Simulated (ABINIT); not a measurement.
**WN2 (P-6m2): G0W0 in ABINIT against the screening cutoff in the self-energy**

How does the gap of WN2 (P-6m2) converge in the screening cutoff in the self-energy?

Program: ABINIT 10.8.3. Level of theory: LDA and many-body steps on it, plane waves. Results are calculated unless marked as measured.

Report form: the programs' logs are mostly left out.

## (1) Starting point

The structure is hexagonal, space group P-6m2 (No. 187). Conventional cell: a = 2.916 Å, b = 2.916 Å, c = 3.901 Å, α = 90.00°, β = 90.00°, γ = 120.00°. Nearest to W lie 6 N at 2.09 Å. Nearest to N lie 1 N at 1.42 Å and 3 W at 2.09 Å. Farther neighbours and most contacts between anions are not listed.

The cell and positions are those that the Materials Project relaxed with its own functionals (PBE, PBE+U or r2SCAN), kept fixed. Spin-orbit coupling is left out unless a step names it.

## (2) Screening, 3×3×4 mesh, 58 bands, screening to 176.9 eV

This step: ABINIT 10.8.3; RPA screening on LDA, plane waves, norm-conserving pseudopotentials.

The RPA dielectric matrix is built and inverted for each q.

Contents of run.abi:

```
acell 3*1.0 Angstrom
rprim 
  2.916411721865 -0.000000000017 0.000000000000
  -1.458205860918 2.525686639039 0.000000000000
  0.000000000000 0.000000000000 3.901108730000
ntypat 2
znucl 74 7
natom 3
typat 1 2 2
xred 
  0.666666666667 0.333333333333 0.500000000000
  0.000000000000 -0.000000000000 0.818249040000
  0.000000000000 -0.000000000000 0.181750960000
pp_dirpath "pseudos"
pseudos "W.upf, N.upf"
ecut 36
ngkpt 3 3 4
nshiftk 1
shiftk 0 0 0
kptopt 1
chksymbreak 0
istwfk *1
occopt 1
irdwfk 1
optdriver 3
nband 58
ecuteps 6.5
inclvkb 2
awtr 1
symchi 1
indata_prefix "in"
outdata_prefix "out"
tmpdata_prefix "tmp"
```

Launch:

```sh
$ OMP_NUM_THREADS=1 mpirun -n 4 abinit run.abi > log
```

The job ended after 8.7 s (4 MPI ranks of Arm Neoverse V1, shared host; peak memory 0.47 GiB; 34 s of CPU time).

Numbers from this step:

```
ε∞ with local fields, on this mesh, along the program's q direction : 16.90
the same without local fields                                       : 18.60
plasma frequency                                                    : 33.94 eV
plane waves in the screening matrix                                 : 159
```

Local fields lower ε∞ by 9 %. On a Γ-centred mesh this coarse the value itself is usually too large, while a short band sum pulls it down.

## (3) 0.7 Ha

This step: G0W0 on LDA, plane waves, norm-conserving pseudopotentials.

Changes to run.abi since step 2:

```diff
@@ -24,8 +24,19 @@
 irdwfk 1
-optdriver 3
+optdriver 4
 nband 58
-ecuteps 6.5
-inclvkb 2
-awtr 1
-symchi 1
+gwcalctyp 0
+ecutsigx 36
+symsigma 1
+nkptgw 3
+kptgw 
+  0.3333333333 0.3333333333 0.5000000000
+  0.3333333333 0.3333333333 0.0000000000
+  0.0000000000 0.0000000000 0.0000000000
+bdgw 
+  11 14
+  11 14
+  10 14
+ecuteps 0.7
+irdscr 1
+ppmodel 1
 indata_prefix "in"
```

Elapsed: 2.8 s, on 4 MPI ranks; peak memory 0.09 GiB.

Numbers from this step:

| Item | Value |
| --- | --- |
| G0W0 gap on the points computed | 1.838 eV |
| starting gap on the mesh | 1.260 eV |
| k of the valence top | 0.3333, 0.3333, 0.5 |
| k of the conduction bottom | 0.3333, 0.3333, 0 |
| Z at the valence top | 0.866 |
| Z at the conduction bottom | 0.866 |
| least direct G0W0 gap on the computed points | 2.465 eV |

## (4) 1.3 Ha

Changes to run.abi since step 3:

```diff
@@ -38,3 +38,3 @@
   10 14
-ecuteps 0.7
+ecuteps 1.3
 irdscr 1
```

It took 2.8 s on 4 MPI ranks; peak memory 0.09 GiB.

Numbers from this step:

```yaml
g0w0_gap_on_the_points_computed: 1.681 eV
starting_gap_on_the_mesh: 1.260 eV
k_of_the_valence_top: 0.3333, 0.3333, 0.5
k_of_the_conduction_bottom: 0.3333, 0.3333, 0
z_at_the_valence_top: 0.828
z_at_the_conduction_bottom: 0.828
least_direct_g0w0_gap_on_the_computed_points: 1.919 eV
```

## (5) 2.3 Ha

The self-energy is evaluated for the states that the input lists, and the levels follow from it, in one-shot runs by the linearised quasiparticle equation.

Changes to run.abi since step 4:

```diff
@@ -38,3 +38,3 @@
   10 14
-ecuteps 1.3
+ecuteps 2.3
 irdscr 1
```

Wall time 2.8 s (4 MPI ranks); peak memory 0.09 GiB; 11 s of CPU time.

This step gave:

```yaml
g0w0_gap_on_the_points_computed: 1.664 eV
starting_gap_on_the_mesh: 1.260 eV
k_of_the_valence_top: 0.3333, 0.3333, 0.5
k_of_the_conduction_bottom: 0.3333, 0.3333, 0
least_direct_g0w0_gap_on_the_computed_points: 1.942 eV
```

The gap on the mesh goes from 1.26 eV to 1.66 eV, a correction of +0.40 eV.

## (6) 3.2 Ha

Changes to run.abi since step 5:

```diff
@@ -38,3 +38,3 @@
   10 14
-ecuteps 2.3
+ecuteps 3.2
 irdscr 1
```

Run time: 3 s. Hardware: 4 MPI ranks; peak memory 0.26 GiB.

This step gave:

- G0W0 gap on the points computed: 1.680 eV
- starting gap on the mesh: 1.260 eV
- k of the valence top: 0.3333, 0.3333, 0.5
- k of the conduction bottom: 0.3333, 0.3333, 0
- least direct G0W0 gap on the computed points: 2.026 eV

Against the run before, the gap moves by +0.016 eV.

## (7) 4.9 Ha

Changes to run.abi since step 6:

```diff
@@ -38,3 +38,3 @@
   10 14
-ecuteps 3.2
+ecuteps 4.9
 irdscr 1
```

Elapsed: 3.8 s, on 4 MPI ranks; peak memory 0.35 GiB.

This step gave:

- G0W0 gap on the points computed: 1.713 eV
- starting gap on the mesh: 1.260 eV
- k of the valence top: 0.3333, 0.3333, 0.5
- k of the conduction bottom: 0.3333, 0.3333, 0
- least direct G0W0 gap on the computed points: 2.058 eV

Against the run before, the gap moves by +0.033 eV.

## (8) 6.5 Ha

Changes to run.abi since step 7:

```diff
@@ -38,3 +38,3 @@
   10 14
-ecuteps 4.9
+ecuteps 6.5
 irdscr 1
```

It took 5.3 s on 4 MPI ranks; peak memory 0.39 GiB.

Numbers from this step:

```yaml
g0w0_gap_on_the_points_computed: 1.733 eV
starting_gap_on_the_mesh: 1.260 eV
k_of_the_valence_top: 0.3333, 0.3333, 0.5
k_of_the_conduction_bottom: 0.3333, 0.3333, 0
least_direct_g0w0_gap_on_the_computed_points: 2.074 eV
```

Against the run before, the gap moves by +0.020 eV.

## (9) Side by side

Times are wall times on 4 MPI ranks of Arm Neoverse V1, shared host, good to a factor of about two. A run's time includes the screening step that it read.

```tsv
run	mesh	bands	screening cutoff (eV)	DFT gap (eV)	gap on the mesh (eV)	direct (eV)	ε∞ used	time
0.7 Ha	3×3×4	58	19	1.260	1.838	2.465	16.90	11 s
1.3 Ha	3×3×4	58	35.4	1.260	1.681	1.919	16.90	11 s
2.3 Ha	3×3×4	58	62.6	1.260	1.664	1.942	16.90	11 s
3.2 Ha	3×3×4	58	87.1	1.260	1.680	2.026	16.90	12 s
4.9 Ha	3×3×4	58	133.3	1.260	1.713	2.058	16.90	12 s
6.5 Ha	3×3×4	58	176.9	1.260	1.733	2.074	16.90	14 s
```

## (10) Results

| Quantity | Value |
| --- | --- |
| 0.7 Ha | 1.838 eV |
| 1.3 Ha | 1.681 eV |
| 2.3 Ha | 1.664 eV |
| 3.2 Ha | 1.680 eV |
| 4.9 Ha | 1.713 eV |
| 6.5 Ha | 1.733 eV |
| known limits | not at the basis limit; no spin-orbit coupling; coarse k mesh |

What this shows: The setting moved: screening cutoff in the self-energy. From 0.7 Ha to 6.5 Ha the gap moves by −0.10 eV, not steadily: it passes through 1.66 eV. The last step still moves it by +0.020 eV. Bands and screening cutoff are coupled, so a series along one setting does not show full convergence. Bands and cutoff are finite, so the gap is not at the basis limit. The miss can reach some tenths of an eV and take either sign; the mesh is an error of its own. In the G0W0 runs levels were corrected at 3 k points alone, so a gap called «on the mesh» is the least over those, and an edge elsewhere would be missed. The 3×3×4 mesh is coarse for this cell, which bears on the long-range parts of exchange and screening. The many-body steps are scalar-relativistic: spin-orbit coupling is not in them.

[Paths, hosts, dates, memory and timing lines, banners, echoed tables and standing remarks are left out of the program output.]

[Logs are printed without paths, hosts, clocks, repeated set-up lines and the standing remarks that a program may print on its own settings, such as how far it seeks lower states.]

[Runs of the session that timed out or met a known fault of the program may be left out.]

[Hosts, paths, dates, database ids (printed as entryN), source tags and the programs' standing remarks are cut or masked in the printed files.]

[G0W0 gaps are taken among the corrected bands and points alone; a level outside them can change the order at an edge.]

[Where the unnamed code stands beside ABINIT at settings called matched, ABINIT's density can come from a denser mesh and the files from another edition; pairs whose starting gaps differed by over 0.03 eV were left out, so agreement reads better than it is.]
